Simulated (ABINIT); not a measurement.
Two runs on FeAs2 (Lollingite).

Symmetry: Pnnm, No. 58, orthorhombic system. Conventional cell: a = 5.301 Å, b = 5.986 Å, c = 2.882 Å, α = 90.00°, β = 90.00°, γ = 90.00°. Fe has 6 As at 2.36 to 2.39 Å nearest. As has 3 Fe at 2.36 to 2.39 Å and 1 As at 2.49 Å nearest. Farther neighbours are not listed.

```
Fe As
1.0
     5.30120    0.00000    0.00000
     0.00000    5.98580    0.00000
     0.00000    0.00000    2.88220
Fe As
2 4
Direct
  0.00000 0.00000 0.00000
  0.50000 0.50000 0.50000
  0.17630 0.36240 0.00000
  0.82370 0.63760 0.00000
  0.67630 0.13760 0.50000
  0.32370 0.86240 0.50000
```

The cell and positions come from the Crystallography Open Database and are kept as given unless a step says otherwise.

The first (ABINIT, G0W0 on LDA, norm-conserving files, 2×2×4 mesh, 148 bands, screening to 141.5 eV, Godby-Needs plasmon pole) moved the gap on the mesh from 0.27 eV to 0.35 eV.

**Question.** What gap does the second give (ABINIT, G0W0 on LDA, norm-conserving files, 2×2×4 mesh, 274 bands, screening to 217.7 eV, Godby-Needs plasmon pole)?

0.31 eV, that is −0.04 eV from the first. More bands and a higher cutoff deepen the correlation part, unequally for the two edges.

The 2×2×4 mesh is coarse for this cell, which bears on the long-range parts of exchange and screening.

The RPA ε∞ on this mesh reaches over 25; with a narrow direct gap a coarse mesh can overstate it, and the correction is then too small.

Measured cost of this study's runs, whether or not they are used above (ABINIT, LDA, FeAs2, 6 atoms, cutoff 65 Ha), all on 8 MPI ranks of Arm Neoverse V2, shared host:

| run | k-mesh | bands | screening cutoff | frequencies | wall time |
| --- | --- | --- | --- | --- | --- |
| SCF | 4×4×6 | – | – | – | 11 min |
| states at fixed density | 2×2×4 | 300 | – | – | 8.8 min |
| screening | 2×2×4 | 148 | 5.2 Ha | plasmon pole | 5.2 min |
| G0W0 self-energy | 2×2×4 | 148 | 5.2 Ha | plasmon pole | 36 s |
| screening | 2×2×4 | 274 | 8 Ha | plasmon pole | 16 min |
| G0W0 self-energy | 2×2×4 | 274 | 8 Ha | plasmon pole | 2.5 min |

Each time is that of one step. Some steps read the files of earlier runs, which need not all be listed here.

[Paths, hosts, dates, memory and timing lines, banners, echoed tables and standing remarks are left out of the program output.]

[Logs are printed without paths, hosts, clocks, repeated set-up lines and the standing remarks that a program may print on its own settings, such as how far it seeks lower states.]

[Runs of the session that timed out or met a known fault of the program may be left out.]

[Hosts, paths, dates, database ids (printed as entryN), source tags and the programs' standing remarks are cut or masked in the printed files.]

[G0W0 gaps are taken among the corrected bands and points alone; a level outside them can change the order at an edge.]

[Where the unnamed code stands beside ABINIT at settings called matched, ABINIT's density can come from a denser mesh and the files from another edition; pairs whose starting gaps differed by over 0.03 eV were left out, so agreement reads better than it is.]
